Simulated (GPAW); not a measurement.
## Near-edge structure at the Ti L₃ edge of KTiS2 (R-3m)

What does one-electron theory with a core hole give for the Ti L₃ edge of KTiS2 (R-3m)?

Method: X-ray absorption from dipole matrix elements to empty bands, plane-wave PAW LDA, in GPAW 26.7.0.

## Step 1: The starting structure

The structure is trigonal, space group R-3m (No. 166). Conventional cell: a = 3.663 Å, b = 3.663 Å, c = 21.891 Å, α = 90.00°, β = 90.00°, γ = 120.00°. Nearest to Ti lie 6 S at 2.52 Å. Nearest to K lie 6 S at 3.10 Å. Nearest to S lie 3 Ti at 2.52 Å and 3 K at 3.10 Å. Farther neighbours and most contacts between anions are not listed.

Structure file:

```cif
data_structure
_symmetry_space_group_name_H-M 'R-3m:H'
_symmetry_Int_Tables_number 166
_cell_length_a 3.6626
_cell_length_b 3.6626
_cell_length_c 21.8906
_cell_angle_alpha 90.000
_cell_angle_beta 90.000
_cell_angle_gamma 120.000
_cell_volume 254.31
loop_
_atom_site_label
_atom_site_type_symbol
_atom_site_symmetry_multiplicity
_atom_site_Wyckoff_symbol
_atom_site_fract_x
_atom_site_fract_y
_atom_site_fract_z
_atom_site_occupancy
Ti1 Ti 3 a 0.00000 0.00000 0.00000 1
K1 K 3 b 0.66667 0.33333 0.83333 1
S1 S 6 c 0.33333 0.66667 0.93719 1
```

## Step 2: Ground state of the crystal

A plain self-consistent run shows whether there is a gap, which decides the set-up of the core-hole run.

The input, scf.py:

```python
import numpy as np
from ase import Atoms
from ase.parallel import parprint, paropen
from gpaw import GPAW, PW, FermiDirac, Mixer, MixerDif, setup_paths
from gpaw.test import gen
setup_paths.insert(0, '.')
gen('Ti', name='nch2p', xcname='LDA', corehole=(2, 1, 0), write_xml=True)
from gpaw.mpi import world
world.barrier()

atoms = Atoms('TiKS2',
    cell=[[1.83127795, 1.05728882, 7.29687015],
     [-1.83127795, 1.05728882, 7.29687015],
     [0, -2.11457764, 7.29687015]],
    scaled_positions=[[0, 0, 0],
     [0.5, 0.5, 0.5],
     [0.270526, 0.270526, 0.270526],
     [0.729474, 0.729474, 0.729474]],
    pbc=True)
atoms.calc = calc = GPAW(legacy_gpaw=True, mode=PW(430, force_complex_dtype=True), xc='LDA', setups={0: 'nch2p'},
    kpts={'size': (8, 8, 8), 'gamma': True}, occupations=FermiDirac(0.05),
    charge=0, mixer=Mixer(0.1, 5, 50), maxiter=150,
    convergence={'density': 0.0001, 'eigenstates': 1e-6}, txt='scf.txt')
energy = atoms.get_potential_energy() + calc.get_reference_energy()
ef = calc.get_fermi_level()
out = dict(energy=energy, fermi=ef, forces=atoms.get_forces().tolist())
parprint(f'all-electron energy {energy:.4f} eV, Fermi level {ef:.4f} eV')
ev = np.array([[calc.get_eigenvalues(k, s) for k in range(len(calc.get_ibz_k_points()))] for s in range(calc.get_number_of_spins())])
out['homo'], out['lumo'], out['counts'] = ev[ev < ef].max(), ev[ev > ef].min(), sorted(set((ev < ef).sum((0, 2)).tolist()))
out['filled'] = (ev[:, 0] < ef).sum(1).tolist()
import json
with paropen('out.json', 'w') as f:
    json.dump(out, f)
```

Command:

```sh
$ OMP_NUM_THREADS=1 mpirun -n 4 gpaw python scf.py
```

Numbers of over 12 decimals in the logs are rounded to 6 here.

Output:

```text
Input parameters:
  convergence: {density: 0.0001,
                eigenstates: 1e-06}
  kpts: {gamma: True,
         size: (8, 8, 8)}
  maxiter: 150
  mixer: {backend: pulay,
          beta: 0.1,
          method: separate,
          nmaxold: 5,
          weight: 50}
  mode: {ecut: 430.0,
         force_complex_dtype: True,
         name: pw}
  occupations: {fixmagmom: False,
                name: fermi-dirac,
                width: 0.05}
  setups: {0: nch2p}

Initialize ...

[... PAW data sets ...]

Reference energy: -61163.786925  # eV

Spin-paired calculation

[... convergence settings ...]
Symmetries present (total): 4
  [... symmetry matrices ...]

512 k-points: 8 x 8 x 8 Monkhorst-Pack grid + [1/16,1/16,1/16]
150 k-points in the irreducible part of the Brillouin zone
       k-points in crystal coordinates                weights
   0:     0.00000000    0.00000000    0.00000000          1/512
   1:     0.00000000    0.00000000    0.12500000          2/512
   2:     0.00000000    0.00000000    0.25000000          2/512
   3:     0.00000000    0.00000000    0.37500000          2/512
   4:     0.00000000    0.00000000    0.50000000          1/512
   5:     0.12500000   -0.12500000    0.00000000          2/512
   6:     0.12500000   -0.12500000    0.12500000          4/512
   7:     0.12500000   -0.12500000    0.25000000          4/512
   8:     0.12500000   -0.12500000    0.37500000          4/512
   9:     0.12500000   -0.12500000    0.50000000          2/512
          ...
 149:     0.50000000    0.50000000    0.50000000          1/512

Wave functions: Plane wave expansion
  Cutoff energy: 430.000 eV
  Number of coefficients (min, max): 1701, 1734
  Pulay-stress correction: 0.000000 eV/Ang^3 (de/decut=0.000000)
  Using FFTW library
  Wavefunction extrapolation:
    Improved wavefunction reuse through dual PAW basis

Occupation numbers: Fermi-Dirac:
  width: 0.0500  # eV

Eigensolver
   Davidson(niter=2)

Densities:
  Coarse grid: 40*40*40 grid
  Fine grid: 80*80*80 grid
  Total Charge: 0.000000

Density mixing:
  Method: separate
  Backend: pulay
  Linear mixing parameter: 0.1
  old densities: 5
  Width of damping distribution: 1.1
  Damping of long wavelength oscillations: 50

[... Hamiltonian set-up ...]
Number of atoms: 4
Number of atomic orbitals: 26
Number of bands in calculation: 24
Number of valence electrons: 33
Bands to converge: occupied

... initialized

Initializing position-dependent things.

Density initialized from atomic densities
Creating initial wave functions:
  24 bands from LCAO basis set

       S

       K

       S

       Ti

Atomic positions and initial magnetic moments

Positions:
   0 Ti     0.000000    0.000000    0.000000    ( 0.0000,  0.0000,  0.0000)
   1 K      0.000000    0.000000   10.945305    ( 0.0000,  0.0000,  0.0000)
   2 S      0.000000    0.000000    5.921979    ( 0.0000,  0.0000,  0.0000)
   3 S     -0.000000   -0.000000   15.968631    ( 0.0000,  0.0000,  0.0000)

Unit cell:
           periodic     x           y           z      points  spacing
  1. axis:    yes    1.831278    1.057289    7.296870    40     0.0785
  2. axis:    yes   -1.831278    1.057289    7.296870    40     0.0785
  3. axis:    yes    0.000000   -2.114578    7.296870    40     0.0785

  Lengths:   7.597088   7.597088   7.597088
  Angles:   27.897038  27.897038  27.897038

Effective grid spacing dv^(1/3) = 0.1098

iter:   1   -24.557108
iter:   2   -24.210033   -1.06  -1.22
iter:   3   -23.864269   -1.55  -1.32
iter:   4   -23.855829   -2.56  -1.53
iter:   5   -23.815619   -2.23  -1.55
iter:   6   -23.811731   -2.91  -1.79
iter:   7   -23.811496c  -3.74  -2.58
iter:   8   -23.810758c  -3.85  -2.65
iter:   9   -23.810568c  -4.77  -3.07
iter:  10   -23.810565c  -5.76  -3.44
iter:  11   -23.810566c  -5.60  -3.51
iter:  12   -23.810558c  -6.14c -3.93
iter:  13   -23.810558c  -7.47c -4.14c

Converged after 13 iterations.

Dipole moment: (-0.000000, -0.000000, -0.000000) |e|*Ang

Energy contributions relative to reference atoms: (reference = -61163.786925)

Kinetic:        +10.463568
Potential:      -11.515942
External:        +0.000000
XC:             -22.152824
Entropy (-ST):   -0.030830
Local:           -0.589944
SIC:             +0.000000
--------------------------
Free energy:    -23.825973
Extrapolated:   -23.810558

Showing only first 2 kpts
 Kpt  Band  Eigenvalues  Occupancy
  0    14      4.76000    2.00000
  0    15      4.76000    2.00000
  0    16      6.11613    1.31751
  0    17      6.11613    1.31747

  1    14      4.17093    2.00000
  1    15      4.39018    2.00000
  1    16      6.16865    0.80614
  1    17      6.44707    0.00514

Fermi level: 6.14901

No gap
No difference between direct/indirect transitions

Forces in eV/Ang:
  0 Ti    0.00000    0.00000    0.00000
  1 K     0.00000    0.00000    0.00000
  2 S     0.00000   -0.00000    0.17609
  3 S     0.00000    0.00000   -0.17609
Scalar-relativistic atomic LDA calculation for Ti (Titanium, Z=22)
Core hole in 2p state (2p occupation: 6.0)
600 radial gridpoints.
|------------------------------------------------|
|------------------------------------------------|
[... the atom generator's iteration count ...]

Energy contributions:
-------------------------
Kinetic:     +858.169401
XC:           -40.035523
Potential:  -1669.760805
-------------------------
Total:       -851.626927

state      eigenvalue         ekin         rmax
-----------------------------------------------
1s^2.0 :  -178.412898   235.142209        0.046
2s^2.0 :   -19.674824    40.676506        0.270
2p^6.0 :   -16.315972    39.591103        0.219
3s^2.0 :    -2.287902     8.427789        0.869
3p^6.0 :    -1.425558     7.161594        0.900
3d^2.0 :    -0.164024     3.704740        0.977
4s^2.0 :    -0.168799     0.875365        2.882
4p^0.0 :    -0.056429     0.465286        3.811
-----------------------------------------------
(units: Bohr and Hartree)

Generating PAW setup
Kinetic energy of the core from tauc = 793.509929
Cutoffs:
rc(s)=2.400
rc(p)=2.000
rc(d)=2.000
rc(vbar)=1.800
rc(comp)=2.300
rc(nct)=2.400

Kinetic energy of the core states: 789.184048
Charge: 0.0
Core electrons: 10.0
Valence electrons: 12.0
Pseudo-core charge: 0.000001
Shape function alpha=1.890
Pseudo-electron charge 6.382666
state    eigenvalue         norm
--------------------------------
3s(2) :    -2.287902     0.302066
4s(2) :    -0.168799     0.990650
3p(6) :    -1.425558     0.436626
4p(0) :    -0.056429     0.981035
3d(2) :    -0.164024     0.588737
*d    :     0.835976
--------------------------------

Diagonalizing with gridspacing h=0.050

state   all-electron     PAW
-------------------------------
3s:      -2.287902    -2.288205
3p:      -1.425558    -1.426242
3d:      -0.164024    -0.164519
*f:                    0.065395
-------------------------------
all-electron energy -61187.5975 eV, Fermi level 6.1490 eV
```

Wall time 86 s (4 MPI ranks of Arm Neoverse V2, shared host); peak memory 0.27 GiB.

The mesh shows no gap, so the system is treated as a metal and the core electron is put at the Fermi level (neutral cell).

## Step 3: Spectrum without a core hole, Ti atom 1

Without a hole the spectrum is the empty density of states of the right symmetry on the absorber, weighted by matrix elements. It needs only the small cell and serves as the baseline. The data set with a hole of occupation 0 only carries the core orbital.

The absorber has 6 S at 2.52 Å (octahedral, site symmetry -3m).

The input, xas.py:

```python
import numpy as np
from ase import Atoms
from ase.parallel import parprint, paropen
from gpaw import GPAW, PW, FermiDirac, Mixer, MixerDif, setup_paths
from gpaw.test import gen
setup_paths.insert(0, '.')
gen('Ti', name='nch2p', xcname='LDA', corehole=(2, 1, 0), write_xml=True)
from gpaw.mpi import world
world.barrier()

atoms = Atoms('TiKS2',
    cell=[[1.83127795, 1.05728882, 7.29687015],
     [-1.83127795, 1.05728882, 7.29687015],
     [0, -2.11457764, 7.29687015]],
    scaled_positions=[[0, 0, 0],
     [0.5, 0.5, 0.5],
     [0.270526, 0.270526, 0.270526],
     [0.729474, 0.729474, 0.729474]],
    pbc=True)
atoms.calc = calc = GPAW(legacy_gpaw=True, mode=PW(430, force_complex_dtype=True), xc='LDA', setups={0: 'nch2p'},
    kpts={'size': (11, 11, 11), 'gamma': True}, occupations=FermiDirac(0.1),
    charge=0, mixer=Mixer(0.1, 5, 50), maxiter=150,
    convergence={'density': 0.0001, 'eigenstates': 1e-6}, txt='scf.txt')
energy = atoms.get_potential_energy() + calc.get_reference_energy()
ef = calc.get_fermi_level()
out = dict(energy=energy, fermi=ef, forces=atoms.get_forces().tolist())
parprint(f'all-electron energy {energy:.4f} eV, Fermi level {ef:.4f} eV')
ev = np.array([[calc.get_eigenvalues(k, s) for k in range(len(calc.get_ibz_k_points()))] for s in range(calc.get_number_of_spins())])
out['homo'], out['lumo'], out['counts'] = ev[ev < ef].max(), ev[ev > ef].min(), sorted(set((ev < ef).sum((0, 2)).tolist()))
out['filled'] = (ev[:, 0] < ef).sum(1).tolist()

from ase.units import Ha
from gpaw.xas import dipole_matrix_elements
nb = int(calc.get_number_of_electrons() / 2) + 59
top, nb = nb, nb + 8 + nb // 12
nscf = calc.fixed_density(kpts={'size': (6, 6, 6), 'gamma': True}, nbands=nb,
    convergence={'bands': top, 'eigenstates': 1e-5}, maxiter=60, txt='nscf.txt')
cell = atoms.cell.array
ops = [cell.T @ U.T @ np.linalg.inv(cell.T) for U in nscf.wfs.kd.symmetry.op_scc]
E = np.arange(-25, 34, 0.1)
fwhm = np.interp(E, [4, 25], [0.9, 3.5])
Y, X, zero, highest = 0, 0, 1e9, 1e9
for spin in range(nscf.get_number_of_spins()):
    wfs = nscf.wfs
    A = dipole_matrix_elements(wfs.setups[0])
    eps = np.zeros((wfs.kd.nibzkpts, nb))
    d = np.zeros((3, A.shape[1], wfs.kd.nibzkpts, nb), complex)
    for kpt in wfs.kpt_u:
        if kpt.s == spin and 0 in kpt.P_ani:
            eps[kpt.k] = kpt.eps_n * Ha
            d[:, :, kpt.k] = (kpt.weight * wfs.nspins / 2) ** 0.5 * np.inner(A, kpt.P_ani[0])
    world.sum(eps)
    world.sum(d)
    T = np.einsum('amkn,bmkn->abkn', d, d.conj()).real
    T = sum(np.einsum('ai,ijkn,bj->abkn', R, T, R) for R in ops) / len(ops)
    empty = eps > ef
    zero, highest = min(zero, eps[empty].min()), min(highest, eps[:, top - 1].min())
    lines = [(eps, T, empty)] if spin == 0 else lines + [(eps, T, empty)]
for eps, T, empty in lines:
    f = np.einsum('aakn->akn', T).reshape(3, -1)
    x = eps.ravel() - zero
    w = np.interp(x, E, fwhm) / 2.35482
    g = np.exp(-0.5 * ((E[:, None] - x) / w) ** 2) / (w * (2 * np.pi) ** 0.5)
    Y = Y + (f * empty.ravel()) @ g.T
    X = X + (f * ~empty.ravel()) @ g.T
out.update(E=E.round(2).tolist(), xas=Y.tolist(), xes=X.tolist(), zero=zero, valid=highest - zero, nk=len(eps), nb=nb)
for i in range(0, len(E), 10):
    parprint(f'{E[i]:7.2f}', *(f'{v:10.3e}' for v in Y[:, i]))
import json
with paropen('out.json', 'w') as f:
    json.dump(out, f)
```

Command:

```sh
$ OMP_NUM_THREADS=1 mpirun -n 4 gpaw python xas.py
```

Output:

```text
Input parameters:
  convergence: {density: 0.0001,
                eigenstates: 1e-06}
  kpts: {gamma: True,
         size: (11, 11, 11)}
  maxiter: 150
  mixer: {backend: pulay,
          beta: 0.1,
          method: separate,
          nmaxold: 5,
          weight: 50}
  mode: {ecut: 430.0,
         force_complex_dtype: True,
         name: pw}
  occupations: {fixmagmom: False,
                name: fermi-dirac,
[...]
*d    :     0.835976
--------------------------------

Diagonalizing with gridspacing h=0.050

state   all-electron     PAW
-------------------------------
3s:      -2.287902    -2.288205
3p:      -1.425558    -1.426242
3d:      -0.164024    -0.164519
*f:                    0.065395
-------------------------------
all-electron energy -61187.6048 eV, Fermi level 6.1528 eV
[...]
32.00  2.664e-04  2.664e-04  2.482e-04
  33.00  2.565e-04  2.565e-04  2.233e-04
[key lines of the parts left out:]
Converged after 13 iterations.
Dipole moment: (0.000000, -0.000000, -0.000000) |e|*Ang
Free energy:    -23.866613
Fermi level: 6.15283
```

Wall time 4.7 min (4 MPI ranks); peak memory 0.51 GiB.

The Ti L₃ spectrum, Ti atom 1, no core hole (energy from the lowest empty level; intensity scaled to a mean of 1 over the first 20 eV; polarised curves are means over the symmetry-equivalent atoms):

```
E (eV)  isotropic  ε ⊥ c  ε ∥ c
  -2.0       0.00   0.00   0.00
  -1.4       0.00   0.00   0.00
  -0.8       0.11   0.10   0.14
  -0.2       1.66   1.55   1.88
   0.4       5.57   5.94   4.83
   1.0       5.79   6.14   5.08
   1.6       3.37   3.17   3.75
   2.2       5.09   4.72   5.85
   2.8       2.15   2.06   2.35
   3.4       0.49   0.55   0.37
   4.0       0.29   0.34   0.21
   4.6       0.25   0.28   0.19
   5.2       0.27   0.29   0.22
   5.8       0.32   0.34   0.26
   6.4       0.37   0.39   0.33
   7.0       0.52   0.52   0.51
   7.6       0.65   0.63   0.68
   8.2       0.68   0.67   0.69
   8.8       0.66   0.66   0.65
   9.4       0.63   0.63   0.64
  10.0       0.60   0.58   0.63
  10.6       0.53   0.51   0.57
  11.2       0.42   0.41   0.43
  11.8       0.32   0.32   0.31
  12.4       0.27   0.27   0.27
  13.0       0.26   0.26   0.26
  13.6       0.27   0.27   0.27
  14.2       0.28   0.29   0.26
  14.8       0.29   0.30   0.26
  15.4       0.30   0.32   0.26
  16.0       0.32   0.33   0.29
  16.6       0.33   0.34   0.32
  17.2       0.34   0.34   0.35
  17.8       0.35   0.33   0.37
  18.4       0.35   0.33   0.39
  19.0       0.36   0.34   0.41
  19.6       0.36   0.34   0.41
  20.2       0.35   0.34   0.39
  20.8       0.34   0.32   0.36
  21.4       0.32   0.31   0.34
  22.0       0.31   0.31   0.32
  22.6       0.33   0.33   0.33
  23.2       0.35   0.35   0.34
  23.8       0.38   0.39   0.35
  24.4       0.40   0.41   0.37
  25.0       0.41   0.43   0.37
  25.6       0.41   0.43   0.38
  26.2       0.41   0.42   0.38
  26.8       0.39   0.40   0.38
  27.4       0.38   0.38   0.38
  28.0       0.38   0.37   0.39
  28.6       0.38   0.37   0.40
  29.2       0.39   0.38   0.41
  29.8       0.39   0.39   0.41
  30.4       0.39   0.39   0.40
  31.0       0.38   0.38   0.38
```

Main maxima below 30 eV (height): 0.7 eV (6.79), 2.2 eV (5.09) and 8.2 eV (0.68). At an L edge the dipole rule selects empty d (and weakly s) states on the absorber, and the strong line at the onset measures the empty part of its d band. 2p–3d multiplets, which reshape such L edges, aren't in a one-electron spectrum.

The same matrix elements for filled bands give the Ti L₃ emission of Ti atom 1 (ground-state approximation; energy from the lowest empty level, largest value 1):

```
E (eV)  emission
-24.00      0.00
-23.25      0.00
-22.50      0.00
-21.75      0.00
-21.00      0.00
-20.25      0.00
-19.50      0.00
-18.75      0.00
-18.00      0.00
-17.25      0.00
-16.50      0.00
-15.75      0.00
-15.00      0.00
-14.25      0.00
-13.50      0.01
-12.75      0.03
-12.00      0.01
-11.25      0.00
-10.50      0.00
 -9.75      0.00
 -9.00      0.00
 -8.25      0.00
 -7.50      0.00
 -6.75      0.00
 -6.00      0.02
 -5.25      0.19
 -4.50      0.33
 -3.75      0.85
 -3.00      0.66
 -2.25      0.17
 -1.50      0.04
 -0.75      0.43
  0.00      0.87
  0.75      0.08
  1.50      0.00
  2.25      0.00
  3.00      0.00
```

Emission maxima: -3.4 eV (1.00) and -0.2 eV (0.98).

## Step 4: Supercell without a hole, the energy reference

The photon energy needs a difference of total energies, so the cell and mesh of the coming hole run are first run without a hole.

Changes to scf.py since step 2:

```diff
@@ -10,13 +10,25 @@
 
-atoms = Atoms('TiKS2',
-    cell=[[1.83127795, 1.05728882, 7.29687015],
-     [-1.83127795, 1.05728882, 7.29687015],
-     [0, -2.11457764, 7.29687015]],
+atoms = Atoms('Ti4K4S8',
+    cell=[[-3.6625559, 6.34373291, 0],
+     [3.6625559, 6.34373291, 0],
+     [3.6625559, 2.11457764, -7.29687015]],
     scaled_positions=[[0, 0, 0],
+     [0.5, 0, 0],
+     [0, 0.5, 0],
+     [0.5, 0.5, 0],
+     [0.5, 0, 0.5],
+     [0, 0, 0.5],
      [0.5, 0.5, 0.5],
-     [0.270526, 0.270526, 0.270526],
-     [0.729474, 0.729474, 0.729474]],
+     [0, 0.5, 0.5],
+     [0.729474, 0.541052, 0.188422],
+     [0.229474, 0.541052, 0.188422],
+     [0.729474, 0.041052, 0.188422],
+     [0.229474, 0.041052, 0.188422],
+     [0.270526, 0.458948, 0.811578],
+     [0.770526, 0.458948, 0.811578],
+     [0.270526, 0.958948, 0.811578],
+     [0.770526, 0.958948, 0.811578]],
     pbc=True)
 atoms.calc = calc = GPAW(legacy_gpaw=True, mode=PW(430, force_complex_dtype=True), xc='LDA', setups={0: 'nch2p'},
-    kpts={'size': (8, 8, 8), 'gamma': True}, occupations=FermiDirac(0.05),
+    kpts={'size': (3, 3, 3), 'gamma': True}, occupations=FermiDirac(0.1),
     charge=0, mixer=Mixer(0.1, 5, 50), maxiter=150,
```

Command:

```sh
$ OMP_NUM_THREADS=1 mpirun -n 4 gpaw python scf.py
```

Output:

```text
Input parameters:
  convergence: {density: 0.0001,
                eigenstates: 1e-06}
  kpts: {gamma: True,
         size: (3, 3, 3)}
  maxiter: 150
  mixer: {backend: pulay,
          beta: 0.1,
          method: separate,
          nmaxold: 5,
          weight: 50}
  mode: {ecut: 430.0,
         force_complex_dtype: True,
         name: pw}
  occupations: {fixmagmom: False,
                name: fermi-dirac,
[...]
warnings.warn('Using symmetrized grid: ({},{},{}).\n'.format(*N_c))
<dir> UserWarning: Using symmetrized grid: (42,42,42).

  warnings.warn('Using symmetrized grid: ({},{},{}).\n'.format(*N_c))
<dir> UserWarning: Using symmetrized grid: (42,42,42).

  warnings.warn('Using symmetrized grid: ({},{},{}).\n'.format(*N_c))
<dir> UserWarning: Using symmetrized grid: (42,42,42).

  warnings.warn('Using symmetrized grid: ({},{},{}).\n'.format(*N_c))
all-electron energy -244750.4350 eV, Fermi level 6.1696 eV
[key lines of the parts left out:]
Converged after 15 iterations.
Dipole moment: (-0.000000, -0.000000, 0.000000) |e|*Ang
Free energy:    -95.483705
Fermi level: 6.16962
```

The job ended after 53 s (4 MPI ranks; peak memory 0.33 GiB).

Reference energy: -244750.435 eV with the cores included.

(Part 1 of 3 ends here.)

[Banner, clock and machine lines of the logs are left out without a mark of their own.]

[Logs are printed without paths, hosts, clocks, repeated set-up lines and the standing remarks that a program may print on its own settings, such as how far it seeks lower states.]

[Hosts, paths, dates, database ids (printed as entryN), source tags and the programs' standing remarks are cut or masked in the printed files.]

[Lists of maxima count a maximum above −3 eV only where it reaches 4 % of the highest in the window and stands out from its surroundings by 2 % of it (1.5 % where it reaches 55 %); shoulders and weaker maxima are passed over, and of the rest the first, up to two pre-edge ones and the few strongest are named.]
